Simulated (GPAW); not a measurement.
**How SiO2 (Stishovite) absorbs and reflects light**

Aim: the dielectric function of SiO2 (Stishovite), and the optical constants that follow from it.

Program: GPAW 26.7.0. Level of theory: DFT, PBE, plane-wave PAW (GPAW data sets), scalar-relativistic, RPA, optical limit. Results are calculated unless marked as measured.

### 1. Set-up

It takes space group P4_2/mnm (No. 136, tetragonal). The conventional cell has a = 4.092 Å, b = 4.092 Å, c = 2.611 Å, α = 90.00°, β = 90.00°, γ = 90.00°. Nearest to Si lie 6 O at 1.72 to 1.77 Å. O has 3 Si at 1.72 to 1.77 Å nearest. Farther neighbours and most contacts between anions are not listed.

### 2. Ground state

First the ground state: is it a metal or has it a gap?

This step: DFT, PBE, plane-wave PAW (GPAW data sets), scalar-relativistic, ground state (GPAW 26.7.0).

Input file gs.py:

```python
from ase import Atoms
from ase.dft.bandgap import bandgap
from gpaw import GPAW, PW, FermiDirac

atoms = Atoms(['Si', 'Si', 'O', 'O', 'O', 'O'],
              cell=[[4.092025051900, 0.000000000000, 0.000000000000],
                    [0.000000000000, 4.092025051900, 0.000000000000],
                    [0.000000000000, 0.000000000000, 2.610792896900]],
              scaled_positions=[[0.500000000000, 0.500000000000, 0.500000000000],
                                [0.000000000000, 0.000000000000, 0.000000000000],
                                [0.805900000000, 0.194100000000, 0.500000000000],
                                [0.694100000000, 0.694100000000, 0.000000000000],
                                [0.194100000000, 0.805900000000, 0.500000000000],
                                [0.305900000000, 0.305900000000, 0.000000000000]],
              pbc=[True, True, True])
atoms.calc = GPAW(mode=PW(500), xc='PBE', kpts={'size': (6, 6, 8), 'gamma': True},
                  occupations=FermiDirac(0.05), maxiter=150, txt='gs.txt')
print('energy (eV)', atoms.get_potential_energy())
print('Fermi level (eV)', atoms.calc.get_fermi_level())
print('valence electrons', atoms.calc.get_number_of_electrons())
print('gap (eV)', bandgap(atoms.calc, output=None)[0])
print('direct gap (eV)', bandgap(atoms.calc, direct=True, output=None)[0])
atoms.calc.write('gs.gpw')
```

The run is started by

```bash
$ OMP_NUM_THREADS=1 python gs.py
```

Numbers of over 12 decimals in the logs are rounded to 6 here.

Log:

```text
__  _  _
 | _ |_)|_||  |
 |__||  | ||/\| - 26.7.0

Versions:
  Python: 3.12.14
  ASE:    3.29.0
  Numpy:  2.5.5
  Scipy:  1.18.1
  Libxc:  7.0.0

Input parameters:
  mode=PW(ecut=500.0),
  kpts=MonkhorstPack(size=(6, 6, 8), gamma=True),
  maxiter=150,
  occupations=Occupations(name='fermi-dirac', width=0.05, fixmagmom=False),
  xc=XC(name='PBE')

Diagonalizing LCAO Hamiltonian
Converting LCAO to pw mode
    .---------.
   /|         |
  / |O        |
 *  .--Si-----.
 | /      O  /
 |/  O      /
 Si--------*

Atoms  # Å, Bohr magnetons
|   | symbol |        x |        y |        z |    initial magnetic moments |
| 0 |     Si | 2.046013 | 2.046013 | 1.305396 | ( 0.0000,  0.0000,  0.0000) |
| 1 |     Si | 0.000000 | 0.000000 | 0.000000 | ( 0.0000,  0.0000,  0.0000) |
| 2 |      O | 3.297763 | 0.794262 | 1.305396 | ( 0.0000,  0.0000,  0.0000) |
| 3 |      O | 2.840275 | 2.840275 | 0.000000 | ( 0.0000,  0.0000,  0.0000) |
| 4 |      O | 0.794262 | 3.297763 | 1.305396 | ( 0.0000,  0.0000,  0.0000) |
| 5 |      O | 1.251750 | 1.251750 | 0.000000 | ( 0.0000,  0.0000,  0.0000) |

Unit cell  # Å
| periodic |        x |        y |        z |  lengths |    angles |
|      yes | 4.092025 | 0.000000 | 0.000000 | 4.092025 | 90.000000 |
|      yes | 0.000000 | 4.092025 | 0.000000 | 4.092025 | 90.000000 |
|      yes | 0.000000 | 0.000000 | 2.610793 | 2.610793 | 90.000000 |

Number of symmetries: 8
Symmetry operations  # r_c * U_cc + t_c -> r_c
|   | kind |            matrix            |
| 0 |  E   |  1, 0, 0,  0, 1, 0,  0, 0, 1 |
| 1 |  σ   |  1, 0, 0,  0, 1, 0,  0, 0,-1 |
| 2 |  σ   |  0, 1, 0,  1, 0, 0,  0, 0, 1 |
| 3 |  C2  |  0, 1, 0,  1, 0, 0,  0, 0,-1 |
| 4 |  σ   |  0,-1, 0, -1, 0, 0,  0, 0, 1 |
| 5 |  C2  |  0,-1, 0, -1, 0, 0,  0, 0,-1 |
| 6 |  C2  | -1, 0, 0,  0,-1, 0,  0, 0, 1 |
| 7 |  i   | -1, 0, 0,  0,-1, 0,  0, 0,-1 |

BZ-sampling:
  Number of BZ points: 288
  Number of IBZ points: 65

  Monkhorst-Pack size: [6, 6, 8]
  Monkhorst-Pack shift: [0.083333, 0.083333, 0.0625]

K-points  # in reciprocal-cell coordinates
|     |                                coordinates |     weight |
|   0 | (  0.00000000,   0.00000000,   0.00000000) | 0.00347222 |
|   1 | (  0.00000000,   0.00000000,   0.12500000) | 0.00694444 |
|   2 | (  0.00000000,   0.00000000,   0.25000000) | 0.00694444 |
|   3 | (  0.00000000,   0.00000000,   0.37500000) | 0.00694444 |
|   4 | (  0.00000000,   0.00000000,   0.50000000) | 0.00347222 |
|   5 | (  0.16666667,  -0.16666667,   0.00000000) | 0.00694444 |
|   6 | (  0.16666667,  -0.16666667,   0.12500000) | 0.01388889 |
|   7 | (  0.16666667,  -0.16666667,   0.25000000) | 0.01388889 |
|   8 | (  0.16666667,  -0.16666667,   0.37500000) | 0.01388889 |
|   9 | (  0.16666667,  -0.16666667,   0.50000000) | 0.00694444 |
| ... |                                            |            |
|  64 | (  0.50000000,   0.50000000,   0.50000000) | 0.00347222 |

Plane wave coefficients: 1138
Cutoff: 500.0 eV

Spin-components: 1 (collinear spins)
Bands:           24
Projectors:      30
Spin-degeneracy: 2
Datatype:        complex128

Parallelization:
  kpt:    1
  domain: 1
  band:   1

Density:
  Valence electrons: 32.0
  Components: 1
  Grid points: [24 24 14]
  Charge: 0.0  # |e|

Potential:
  Grid points: [24 24 14]

species:
  Si:
    name:    Silicon
    id:
    Z:       14.0
    valence: 4
    core:    10
    charge:  0.0  # [|e|]
    compensation charges:
      type: gauss
      rc: 0.33  # [Å]
      lmax: 2
    cutoffs:
      filter: 1.86  # [Å]
      core: 2.06  # [Å]
    projectors
    | kind |    occ | energy [eV] | rcut [Å] |
    |   3s |  2.000 |     -10.812 |    1.058 |
    |   3p |  2.000 |      -4.081 |    1.058 |
    |    s |        |      16.399 |    1.058 |
    |    p |        |      23.130 |    1.058 |
    |    d |        |       0.000 |    1.058 |

    Using partial waves for Si as LCAO basis

  O:
    name:    Oxygen
    id:
    Z:       8.0
    valence: 6
    core:    2
    charge:  0.0  # [|e|]
    compensation charges:
      type: gauss
      rc: 0.21  # [Å]
      lmax: 2
    cutoffs:
      filter: 1.17  # [Å]
      core: 0.83  # [Å]
    projectors
    | kind |    occ | energy [eV] | rcut [Å] |
    |   2s |  2.000 |     -23.961 |    0.688 |
    |   2p |  4.000 |      -9.029 |    0.598 |
    |    s |        |       3.251 |    0.688 |
    |    p |        |      18.182 |    0.598 |
    |    d |        |       0.000 |    0.619 |

    Using partial waves for O as LCAO basis

Reference energy: -23936.097705  # eV

eigensolver:
  PPCG
  Converge bands: occupied
  niter=2

density mixing:
  MSR1-Mixer
  Pratt-step length: 0.05
  Maximum mixing coefficient: 0.75
  Old densities: 10
  SVD Regularization: 0.005
  Good broyden scale: 1.0
  Trust region scale: 1.0
  Backstep threshold: 4.0
  History deletion threshold: 6.0
  Fourier metric: weight=20.0, sigma=0.015

occupation numbers:
  Fermi-Dirac:
    width: 0.0500  # eV

poisson solver:
  ecut: 4000.0  # eV

xc functional:
  name: PBE with 2 nearest neighbor stencil

convergence criteria:
- Maximum [total energy] change in last 3 cyles: 0.0005 eV / valence electron
- Maximum integral of absolute [dens]ity change: 0.0001 electrons / valence electron
- Maximum integral of absolute [eigenst]ate change: 4e-08 eV^2 / valence electron
maximum number of iterations: 150

SCF iterations
|iter     |      energy | eigst |  dens |
|iter:   1||  -48.424253 | +0.06 |       |
|iter:   2||  -47.472494 | -1.91 | -0.76 |
|iter:   3||  -44.456251 | -1.03 | -0.81 |
|iter:   4||  -44.528492 | -2.70 | -1.42 |
|iter:   5||  -44.555456 | -3.61 | -1.77 |
|iter:   6||  -44.555575 | -5.47 | -3.02 |
|iter:   7||  -44.555590c| -6.66 | -3.48 |
|iter:   8||  -44.555591c| -8.07c| -4.20c|

Converged in 8 steps
SCF loop duration: 42.156 s (5.269 s/step)
Energy contributions relative to reference atoms: (reference = -23936.097705)

Energy contributions:
  Kinetic:          64.862560
  Coulomb:         -49.649160
  Zero:              0.003643
  External:          0.000000
  Xc:              -59.772633
  Entropy:          -0.000000
  Spinorbit:         0.000000
  ----------------------------
  Free energy:     -44.555591
  Extrapolated:    -44.555591

dipole moment: (-8.708873, -8.708873, -20.172146)  # |e|*Ang

Fermi level: 11.214
Eigenvalues  # (at kpt = [0.000, 0.000, 0.000])
| band index |      eig [eV] | occ [0-2] |
|          0 |       -13.633 |     2.000 |
|        ... |               |           |
|          8 |         4.024 |     2.000 |
|          9 |         4.219 |     2.000 |
|         10 |         6.339 |     2.000 |
|         11 |         6.339 |     2.000 |
|         12 |         7.147 |     2.000 |
|         13 |         8.754 |     2.000 |
|         14 |         8.754 |     2.000 |
|         15 |         9.641 |     2.000 |
|         16 |        16.444 |     0.000 |
|         17 |        16.612 |     0.000 |
|         18 |        18.757 |     0.000 |
|         19 |        18.757 |     0.000 |
|         20 |        21.008 |     0.000 |
|         21 |        22.035 |     0.000 |
|         22 |        24.947 |     0.000 |
|         23 |        24.947 |     0.000 |

Gap: 6.803 eV
Transition (v -> c):
  (s=0, k=0, n=15, [0.00, 0.00, 0.00]) -> (s=0, k=0, n=16, [0.00, 0.00, 0.00])
No difference between direct/indirect transitions

--- standard output ---
energy (eV) -44.555591
Fermi level (eV) 11.213692
valence electrons 32.0
gap (eV) 6.803231
direct gap (eV) 6.803231
```

Run time: 47 s. Hardware: 1 thread of Arm Neoverse N1, shared host; peak memory 0.18 GiB.

This step gave:

| Item | Value |
| --- | --- |
| energy | -44.56 eV |
| Fermi energy | 11.21 eV |
| gap on the k-mesh | 6.803 eV |
| direct gap on the mesh | 6.803 eV |
| electrons | 32 |

There is a gap, 6.80 eV on this mesh (points off the mesh can give less), so no carriers' term is needed.

### 3. Bands for the response

At the fixed density, many empty bands are solved on the mesh of the response, since the spectrum sums over them.

This step: DFT, PBE, plane-wave PAW (GPAW data sets), scalar-relativistic, bands at fixed density (GPAW 26.7.0).

Input file nscf.py:

```python
from ase.dft.bandgap import bandgap
from gpaw import GPAW, FermiDirac

calc = GPAW('gs.gpw').fixed_density(kpts={'size': (7, 7, 11), 'gamma': True}, nbands=44, convergence={'bands': 38},
                                    occupations=FermiDirac(0.001), txt='nscf.txt')
print('gap (eV)', bandgap(calc, output=None)[0])
print('direct gap (eV)', bandgap(calc, direct=True, output=None)[0])
print('top band over the Fermi level (eV)', min(calc.get_eigenvalues(kpt=k)[37] for k in range(len(calc.get_ibz_k_points()))) - calc.get_fermi_level())
calc.write('full.gpw', mode='all')
```

The run is started by

```bash
$ OMP_NUM_THREADS=1 python nscf.py
```

Log:

```text
Diagonalizing LCAO Hamiltonian
Converting LCAO to pw mode
convergence criteria:
- Maximum integral of absolute [eigenst]ate change: 4e-08 eV^2 / valence electron
maximum number of iterations: 150

SCF iterations
|iter     |      energy | eigst |  dens |
|iter:   1||             | +3.10 |       |
|iter:   2||             | +1.87 |       |
|iter:   3||             | +0.86 |       |
|iter:   4||             | -0.17 |       |
|iter:   5||             | -1.12 |       |
|iter:   6||             | -1.99 |       |
|iter:   7||             | -2.80 |       |
|iter:   8||             | -3.52 |       |
|iter:   9||             | -4.23 |       |
|iter:  10||             | -4.93 |       |
|iter:  11||             | -5.68 |       |
|iter:  12||             | -6.37 |       |
|iter:  13||             | -7.10 |       |
|iter:  14||             | -7.72c|       |
SCF steps: 14
  __  _  _
 | _ |_)|_||  |
 |__||  | ||/\| - 26.7.0

Versions:
  Python: 3.12.14
  ASE:    3.29.0
  Numpy:  2.5.5
  Scipy:  1.18.1
  Libxc:  7.0.0

Input parameters:
  mode=PW(ecut=500.0),
  convergence={'bands': 38},
  gpts=array([24, 24, 14]),
  kpts=MonkhorstPack(size=(7, 7, 11), gamma=True),
  maxiter=150,
  nbands=44,
  occupations=Occupations(name='fermi-dirac', width=0.001, fixmagmom=False),
  parallel={},
  xc=XC(name='PBE')

--- standard output ---
gap (eV) 6.803231
direct gap (eV) 6.803231
top band over the Fermi level (eV) 25.761191
```

Run time: 2.9 min. Hardware: 1 thread; peak memory 0.25 GiB.

### 4. Spectrum

The spectrum is a sum over vertical transitions between filled and empty bands at the fixed density, so many empty bands are needed.

This step: DFT, PBE, plane-wave PAW (GPAW data sets), scalar-relativistic, RPA, optical limit (GPAW 26.7.0).

Input file df.py:

```python
from gpaw.response.df import DielectricFunction

df = DielectricFunction('full.gpw', frequencies={'type': 'nonlinear', 'domega0': 0.03, 'omega2': 8},
                        ecut=50,
                        eta=0.15,
                        nbands=38,
                        txt='df.txt')
for direction in ['x', 'z']:
    df.get_dielectric_function(xc='RPA', direction=direction, filename=f'df_{direction}.csv')
```

The run is started by

```bash
$ OMP_NUM_THREADS=1 python df.py
```

Log:

```text
Using integrator: PointIntegrator
NonLinearFrequencyDescriptor(from 0.000 to 54.791 eV, 477 points)
Nonperiodic BCs:  [False False False]
Using integrator: PointIntegrator
NonLinearFrequencyDescriptor(from 0.000 to 54.791 eV, 477 points)
Nonperiodic BCs:  [False False False]

Calculating chi0 body with:
    Ground state adapter containing:
    Number of spins: 1
    Number of kpoints: 539
    Number of irreducible kpoints: 96
    Number of completely occupied states: 16
    Number of partially occupied states: 16

    Linear response parametrization:
    q_c: [0.0, 0.0, 0.0]
    Number of frequency points: 477
    Planewave cutoff: 50.0
    Number of bands: 38
    Number of planewaves: 39
    Broadening (eta): 0.15

Integrating chi0 body.

Symmetries of q_c:
    Direct symmetries (Uq -> q): 8
    Indirect symmetries (TUq -> q): 0
In total 8 allowed symmetries.

96 groups of equivalent kpoints. 82.189239% reduction.

Integral kind: spectral function

Calculating chi0 optical extensions with:
    Ground state adapter containing:
    Number of spins: 1
    Number of kpoints: 539
    Number of irreducible kpoints: 96
    Number of completely occupied states: 16
    Number of partially occupied states: 16

    Linear response parametrization:
    Number of frequency points: 477
    Planewave cutoff: 50.0
    Number of bands: 38
    Number of planewaves: 39
    Broadening (eta): 0.15
Integrating chi0 head and wings.

Symmetries of q_c:
    Direct symmetries (Uq -> q): 8
    Indirect symmetries (TUq -> q): 0
In total 8 allowed symmetries.

96 groups of equivalent kpoints. 82.189239% reduction.

Integral kind: spectral function wings
```

Run time: 26 s. Hardware: 1 thread; peak memory 0.23 GiB.

Read-outs, printed or worked out from the files:

- electronic dielectric constant ε∞, mean over x, y and z (by symmetry where fewer were run): 3.171
- main peak of Im epsilon, first axis: 13.25 eV

Some rows of df_x.csv (energy; Re and Im without local fields; Re and Im with them):

```text
0.000000, 3.216705, 0.000000, 3.121694, 0.000000
0.429336, 3.218676, 0.001380, 3.123577, 0.001318
0.878195, 3.224985, 0.002844, 3.129603, 0.002717
1.347938, 3.236342, 0.004423, 3.140455, 0.004227
1.840057, 3.253667, 0.006162, 3.157016, 0.005892
2.356191, 3.278172, 0.008118, 3.180456, 0.007768
2.898142, 3.311489, 0.010379, 3.212353, 0.009942
3.467895, 3.355873, 0.013074, 3.254899, 0.012542
4.067647, 3.414564, 0.016412, 3.311258, 0.015777
4.699832, 3.492439, 0.020755, 3.386227, 0.020012
5.367152, 3.597390, 0.026817, 3.487632, 0.025970
6.072622, 3.743758, 0.036308, 3.629850, 0.035409
6.819608, 3.964724, 0.055942, 3.846599, 0.055242
7.611886, 4.339508, 0.192041, 4.221072, 0.196378
8.453705, 4.648139, 0.574719, 4.519741, 0.603143
9.349861, 4.945474, 0.886926, 4.782114, 0.928151
10.305790, 5.363933, 1.790105, 5.189355, 1.848081
11.327680, 4.715473, 2.376924, 4.301425, 2.586180
12.422601, 5.473130, 3.137337, 4.727465, 2.974347
13.598673, 3.363818, 5.031792, 2.832153, 4.519676
```

[end of part 1 of 2]

[Machine, clock and banner lines and Python warnings are left out of the logs.]

[Logs are printed without paths, hosts, clocks, repeated set-up lines and the standing remarks that a program may print on its own settings, such as how far it seeks lower states.]

[Hosts, paths, dates, database ids (printed as entryN), source tags and the programs' standing remarks are cut or masked in the printed files.]
